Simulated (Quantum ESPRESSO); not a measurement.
# Simulated XPS, UPS and emission spectra of RbNO3, part 2 of 16

What would valence photoemission of RbNO3 look like, and what sets its shape?

Quantum ESPRESSO 7.5; DFT, PBEsol, plane waves, ultrasoft GBRV pseudopotentials, scalar-relativistic (the session's first sound run).

So far. Step 2 (The base run: self-consistent run): At this level the gap is 3.02 eV on the k-mesh of the self-consistent run, which can miss the band edges.

## (3) The base run: levels for the DOS

The levels for the density of states are solved on the fixed potential, without another SCF cycle.

nscf.in

```
&control
  calculation = 'nscf'
  prefix = 'pes'
  outdir = './tmp'
  pseudo_dir = './pp'
  verbosity = 'high'
/
&system
  ibrav = 0
  nat = 5
  ntyp = 3
  ecutwfc = 40.0
  ecutrho = 200.0
  occupations = 'smearing'
  nbnd = 30
  smearing = 'fd'
  degauss = 0.00147
/
&electrons
  conv_thr = 3e-08
  mixing_beta = 0.5
  electron_maxstep = 120
  diago_full_acc = .true.
/
ATOMIC_SPECIES
Rb 85.4678 rb_pbesol_v1.uspp.F.UPF
O 15.9990 o_pbesol_v1.2.uspp.F.UPF
N 14.0070 n_pbesol_v1.2.uspp.F.UPF
CELL_PARAMETERS angstrom
 2.819723648 1.627968207 3.460266345
 -2.819723648 1.627968207 3.460266345
 0.000000000 -3.255936414 3.460266345
ATOMIC_POSITIONS crystal
Rb 0.505086000 0.505086000 0.505086000
O 0.095100000 0.095100000 0.705558000
O 0.705558000 0.095100000 0.095100000
O 0.095100000 0.705558000 0.095100000
N 0.966257000 0.966257000 0.966257000
K_POINTS automatic
10 10 10 0 0 0
```

Run with:

```sh
OMP_NUM_THREADS=1 mpirun -n 4 pw.x -nk 4 -in nscf.in > nscf.out
```

Output:

```text
[banner, memory and clock lines left out]
Program PWSCF v.7.5 starts

          URL

     Atomic positions and unit cell read from directory:
     ./tmp/pes.save/

     Message from routine setup:
     using ibrav=0 with symmetry is DISCOURAGED, use correct ibrav instead

     G-vector sticks info

     bravais-lattice index     =            0
     lattice parameter (alat)  =       8.9786  a.u.
     unit-cell volume          =     643.1464 (a.u.)^3
     number of atoms/cell      =            5
     number of atomic types    =            3
     number of electrons       =        32.00
     number of Kohn-Sham states=           30
     kinetic-energy cutoff     =      40.0000  Ry
     charge density cutoff     =     200.0000  Ry
     Exchange-correlation= SLA  PW   PSX  PSC
                           (   1   4  10   8   0   0   0)

     celldm(1)=   8.978599  celldm(2)=   0.000000  celldm(3)=   0.000000
     celldm(4)=   0.000000  celldm(5)=   0.000000  celldm(6)=   0.000000

     crystal axes: (cart. coord. in units of alat)
               a(1) = (   0.593467   0.342639   0.728282 )
               a(2) = (  -0.593467   0.342639   0.728282 )
               a(3) = (   0.000000  -0.685277   0.728282 )

     reciprocal axes: (cart. coord. in units 2 pi/alat)
               b(1) = (  0.842506  0.486421  0.457698 )
               b(2) = ( -0.842506  0.486421  0.457698 )
               b(3) = (  0.000000 -0.972842  0.457698 )

     PseudoPot. # 1 for Rb read from file:
     ./pp/rb_pbesol_v1.uspp.F.UPF
     Pseudo is Ultrasoft + core correction, Zval =  9.0
     Generated by new atomic code, or converted to UPF format
     Using radial grid of  881 points,  6 beta functions with:
                l(1) =   0
                l(2) =   0
                l(3) =   1
                l(4) =   1
                l(5) =   2
                l(6) =   2
     Q(r) pseudized with  8 coefficients,  rinner =    1.900   1.900   1.900
                                                       1.900   1.900

     PseudoPot. # 2 for O  read from file:
     ./pp/o_pbesol_v1.2.uspp.F.UPF
     Pseudo is Ultrasoft + core correction, Zval =  6.0
     Generated by new atomic code, or converted to UPF format
     Using radial grid of  737 points,  5 beta functions with:
                l(1) =   0
                l(2) =   0
                l(3) =   1
                l(4) =   1
                l(5) =   2
     Q(r) pseudized with  8 coefficients,  rinner =    0.900   0.900   0.900
                                                       0.900   0.900

     PseudoPot. # 3 for N  read from file:
     ./pp/n_pbesol_v1.2.uspp.F.UPF
     Pseudo is Ultrasoft + core correction, Zval =  5.0
     Generated by new atomic code, or converted to UPF format
     Using radial grid of  729 points,  4 beta functions with:
                l(1) =   0
                l(2) =   0
                l(3) =   1
                l(4) =   1
     Q(r) pseudized with  8 coefficients,  rinner =    0.900   0.900   0.900

     atomic species   valence    mass     pseudopotential
     Rb                9.00    85.46780     Rb( 1.00)
     O                 6.00    15.99900     O ( 1.00)
     N                 5.00    14.00700     N ( 1.00)

      6 Sym. Ops. (no inversion) found

                                    s                        frac. trans.

      isym =  1     identity

 cryst.   s( 1) = (     1          0          0      )
                  (     0          1          0      )
                  (     0          0          1      )

 cart.    s( 1) = (  1.0000000 -0.0000000  0.0000000 )
                  (  0.0000000  1.0000000  0.0000000 )
                  (  0.0000000  0.0000000  1.0000000 )

      isym =  2     120 deg rotation - cryst. axis [0,0,1]

 cryst.   s( 2) = (     0          1          0      )
                  (     0          0          1      )
                  (     1          0          0      )

 cart.    s( 2) = ( -0.5000000 -0.8660254  0.0000000 )
                  (  0.8660254 -0.5000000  0.0000000 )
                  (  0.0000000 -0.0000000  1.0000000 )

      isym =  3     120 deg rotation - cryst. axis [0,0,-1]

 cryst.   s( 3) = (     0          0          1      )
                  (     1          0          0      )
                  (     0          1          0      )

 cart.    s( 3) = ( -0.5000000  0.8660254 -0.0000000 )
                  ( -0.8660254 -0.5000000  0.0000000 )
                  ( -0.0000000  0.0000000  1.0000000 )

      isym =  4     inv. 180 deg rotation - cart. axis [1,0,0]

 cryst.   s( 4) = (     0          1          0      )
                  (     1          0          0      )
                  (     0          0          1      )

 cart.    s( 4) = ( -1.0000000 -0.0000000  0.0000000 )
                  ( -0.0000000  1.0000000  0.0000000 )
                  ( -0.0000000  0.0000000  1.0000000 )

      isym =  5     inv. 180 deg rotation - cryst. axis [0,1,0]

 cryst.   s( 5) = (     1          0          0      )
                  (     0          0          1      )
                  (     0          1          0      )

 cart.    s( 5) = (  0.5000000  0.8660254 -0.0000000 )
                  (  0.8660254 -0.5000000  0.0000000 )
                  (  0.0000000  0.0000000  1.0000000 )

      isym =  6     inv. 180 deg rotation - cryst. axis [1,1,0]

 cryst.   s( 6) = (     0          0          1      )
                  (     0          1          0      )
                  (     1          0          0      )

 cart.    s( 6) = (  0.5000000 -0.8660254  0.0000000 )
                  ( -0.8660254 -0.5000000  0.0000000 )
                  ( -0.0000000 -0.0000000  1.0000000 )

   Cartesian axes

     site n.     atom                  positions (alat units)
         1        Rb     tau(   1) = (   0.0000000  -0.0000000   1.1035358  )
         2        O      tau(   2) = (   0.0000000  -0.4183329   0.6523648  )
         3        O      tau(   3) = (   0.3622869   0.2091664   0.6523648  )
         4        O      tau(   4) = (  -0.3622869   0.2091664   0.6523648  )
         5        N      tau(   5) = (   0.0000000  -0.0000000   2.1111240  )

   Crystallographic axes

     site n.     atom                  positions (cryst. coord.)
         1        Rb     tau(   1) = (  0.5050860  0.5050860  0.5050860  )
         2        O      tau(   2) = (  0.0951000  0.0951000  0.7055580  )
         3        O      tau(   3) = (  0.7055580  0.0951000  0.0951000  )
         4        O      tau(   4) = (  0.0951000  0.7055580  0.0951000  )
         5        N      tau(   5) = (  0.9662570  0.9662570  0.9662570  )

     number of k points=   116  Fermi-Dirac smearing, width (Ry)=  0.0015
[...]
k =-0.0000-0.1946 0.2288 (  2747 PWs)   bands (ev):

[...]
k =-0.0000-0.2919 0.2746 (  2743 PWs)   bands (ev):

[...]
k =-0.0000 0.5837-0.1373 (  2751 PWs)   bands (ev):

[...]
k =-0.0000 0.4864-0.0915 (  2753 PWs)   bands (ev):

[...]
k =-0.0000 0.3891-0.0458 (  2742 PWs)   bands (ev):

[...]
k =-0.0000 0.2919 0.0000 (  2748 PWs)   bands (ev):

[...]
k =-0.0000 0.1946 0.0458 (  2737 PWs)   bands (ev):

[...]
k =-0.0843-0.0486 0.2288 (  2747 PWs)   bands (ev):

[...]
k =-0.0843-0.1459 0.2746 (  2739 PWs)   bands (ev):

[...]
k =-0.0843-0.2432 0.3204 (  2738 PWs)   bands (ev):

[...]
k =-0.0843 0.6323-0.0915 (  2748 PWs)   bands (ev):

[...]
k =-0.0843 0.5351-0.0458 (  2748 PWs)   bands (ev):

[...]
k =-0.0843 0.4378-0.0000 (  2746 PWs)   bands (ev):

[...]
k =-0.0843 0.3405 0.0458 (  2747 PWs)   bands (ev):

[...]
k =-0.0843 0.2432 0.0915 (  2733 PWs)   bands (ev):

[...]
k =-0.1685-0.0973 0.3204 (  2739 PWs)   bands (ev):

[...]
k =-0.1685-0.1946 0.3662 (  2740 PWs)   bands (ev):

[...]
k =-0.1685 0.6810-0.0458 (  2745 PWs)   bands (ev):

[...]
k =-0.1685 0.5837-0.0000 (  2755 PWs)   bands (ev):

[...]
k =-0.1685 0.4864 0.0458 (  2754 PWs)   bands (ev):

[...]
k =-0.1685 0.3891 0.0915 (  2745 PWs)   bands (ev):

[...]
k =-0.1685 0.2919 0.1373 (  2735 PWs)   bands (ev):

[...]
k =-0.2528-0.1459 0.4119 (  2748 PWs)   bands (ev):

[...]
k =-0.2528 0.7296 0.0000 (  2740 PWs)   bands (ev):

[...]
k =-0.2528 0.6323 0.0458 (  2748 PWs)   bands (ev):

[...]
k =-0.2528 0.5351 0.0915 (  2735 PWs)   bands (ev):

[...]
k =-0.2528 0.4378 0.1373 (  2755 PWs)   bands (ev):

[...]
k =-0.2528 0.3405 0.1831 (  2749 PWs)   bands (ev):

[...]
k = 0.5055 0.2919-0.4119 (  2743 PWs)   bands (ev):

[...]
k = 0.5055 0.1946-0.3662 (  2749 PWs)   bands (ev):

[...]
k = 0.5055 0.0973-0.3204 (  2749 PWs)   bands (ev):

[...]
k = 0.5055-0.0000-0.2746 (  2753 PWs)   bands (ev):

[...]
k = 0.5055-0.0973-0.2288 (  2752 PWs)   bands (ev):

[...]
k = 0.4213 0.2432-0.3204 (  2753 PWs)   bands (ev):

[...]
k = 0.4213 0.1459-0.2746 (  2746 PWs)   bands (ev):

[...]
k = 0.4213 0.0486-0.2288 (  2738 PWs)   bands (ev):

[...]
k = 0.3370 0.1946-0.2288 (  2740 PWs)   bands (ev):

[...]
k = 0.3370 0.0973-0.1831 (  2736 PWs)   bands (ev):

[...]
k = 0.2528 0.1459-0.1373 (  2740 PWs)   bands (ev):

[...]
k =-0.0000 0.0000 0.2746 (  2764 PWs)   bands (ev):

[...]
k =-0.0000-0.0973 0.3204 (  2751 PWs)   bands (ev):

[...]
k =-0.0000-0.1946 0.3662 (  2738 PWs)   bands (ev):

[...]
k =-0.0000 0.6810-0.0458 (  2748 PWs)   bands (ev):

[...]
k =-0.0000 0.5837-0.0000 (  2746 PWs)   bands (ev):

[...]
k =-0.0843-0.0486 0.3662 (  2764 PWs)   bands (ev):

[...]
k =-0.0843-0.1459 0.4119 (  2744 PWs)   bands (ev):

[...]
k =-0.0843 0.7296-0.0000 (  2753 PWs)   bands (ev):

[...]
k =-0.1685-0.0973 0.4577 (  2757 PWs)   bands (ev):

[...]
k = 0.5898 0.3405-0.3662 (  2755 PWs)   bands (ev):

[...]
k = 0.5898 0.2432-0.3204 (  2757 PWs)   bands (ev):

[...]
k = 0.5898 0.1459-0.2746 (  2754 PWs)   bands (ev):

[...]
k = 0.5898 0.0486-0.2288 (  2754 PWs)   bands (ev):

[...]
k = 0.5055 0.2919-0.2746 (  2752 PWs)   bands (ev):

[...]
k = 0.5055 0.1946-0.2288 (  2765 PWs)   bands (ev):

[...]
k = 0.4213 0.2432-0.1831 (  2751 PWs)   bands (ev):

[...]
k =-0.0000-0.0973 0.4577 (  2761 PWs)   bands (ev):

[...]
k =-0.0000 0.6810 0.0915 (  2765 PWs)   bands (ev):

[...]
k =-0.0000 0.5837 0.1373 (  2761 PWs)   bands (ev):

[...]
k =-0.0843-0.0486 0.5035 (  2771 PWs)   bands (ev):

[...]
k =-0.0843 0.8269 0.0915 (  2768 PWs)   bands (ev):

[...]
k =-0.0843 0.7296 0.1373 (  2767 PWs)   bands (ev):

[...]
k =-0.0843 0.6323 0.1831 (  2762 PWs)   bands (ev):

[...]
k = 0.6740 0.3891-0.3204 (  2766 PWs)   bands (ev):

[...]
k = 0.6740 0.2919-0.2746 (  2760 PWs)   bands (ev):

[...]
k = 0.6740 0.1946-0.2288 (  2762 PWs)   bands (ev):

[...]
occupation numbers
[...]
k = 0.5898 0.3405-0.2288 (  2746 PWs)   bands (ev):

[...]
occupation numbers
[...]
k =-0.0000 0.0000 0.5492 (  2779 PWs)   bands (ev):

[...]
occupation numbers
[...]
k =-0.0000 0.8756 0.1373 (  2766 PWs)   bands (ev):

[...]
occupation numbers
[...]
k =-0.0000 0.7783 0.1831 (  2760 PWs)   bands (ev):

[...]
12.8190  13.1479  13.4189  14.1066  15.0620  15.3187

     occupation numbers
[...]
0.0000   0.0000   0.0000   0.0000   0.0000   0.0000

          k = 0.7583 0.4378-0.2746 (  2754 PWs)   bands (ev):

[...]
12.5978  12.6513  13.1487  14.0821  15.4598  15.5313

     occupation numbers
[...]
0.0000   0.0000   0.0000   0.0000   0.0000   0.0000

          k = 0.7583 0.3405-0.2288 (  2764 PWs)   bands (ev):

[...]
12.5681  12.9620  13.3852  14.0128  15.2618  15.2995

     occupation numbers
[...]
1.0000   1.0000   1.0000   1.0000   1.0000   1.0000   1.0000   1.0000
     0.0000   0.0000   0.0000   0.0000   0.0000   0.0000   0.0000   0.0000
     0.0000   0.0000   0.0000   0.0000   0.0000   0.0000

          k = 0.0000 0.0000-0.6865 (  2744 PWs)   bands (ev):

   -23.9080 -23.0078 -18.4029 -18.4029  -8.4009  -7.3300  -7.3300  -6.7258
    -6.2353  -5.3924  -5.3924  -0.5358  -0.5358  -0.1237  -0.1237   1.4926
     4.5156   8.4214   9.5885  10.4927  10.4927  10.8724  12.3696  12.3696
    12.5546  12.5910  12.5910  14.0681  15.7137  15.7137

     occupation numbers
     1.0000   1.0000   1.0000   1.0000   1.0000   1.0000   1.0000   1.0000
     1.0000   1.0000   1.0000   1.0000   1.0000   1.0000   1.0000   1.0000
     0.0000   0.0000   0.0000   0.0000   0.0000   0.0000   0.0000   0.0000
     0.0000   0.0000   0.0000   0.0000   0.0000   0.0000

     the Fermi energy is     3.9963 ev
     (compare with:     3.8910 eV, computed in scf)

     XML data file, pseudopotentials, collected wavefunctions

                                        0.00s GPU  (    1016 calls)
```

It took 31 s on 4 MPI ranks of Arm Neoverse V1, shared host.

This step gave:

- Fermi energy: 3.996 eV

(Part 2 of 16 ends here.)

[Logs are printed without paths, hosts, clocks, repeated set-up lines and the standing remarks that a program may print on its own settings, such as how far it seeks lower states.]

[Hosts, paths, dates, database ids (printed as entryN), source tags and the programs' standing remarks are cut or masked in the printed files.]

[Maps of the electrostatic potential energy from the unnamed code leave out the sawtooth potential of an applied field or a dipole correction, so their vacuum need not be flat; work functions include it.]

[Peak lists hold at most the 14 tallest peaks of each spectrum; further lines can be left out.]
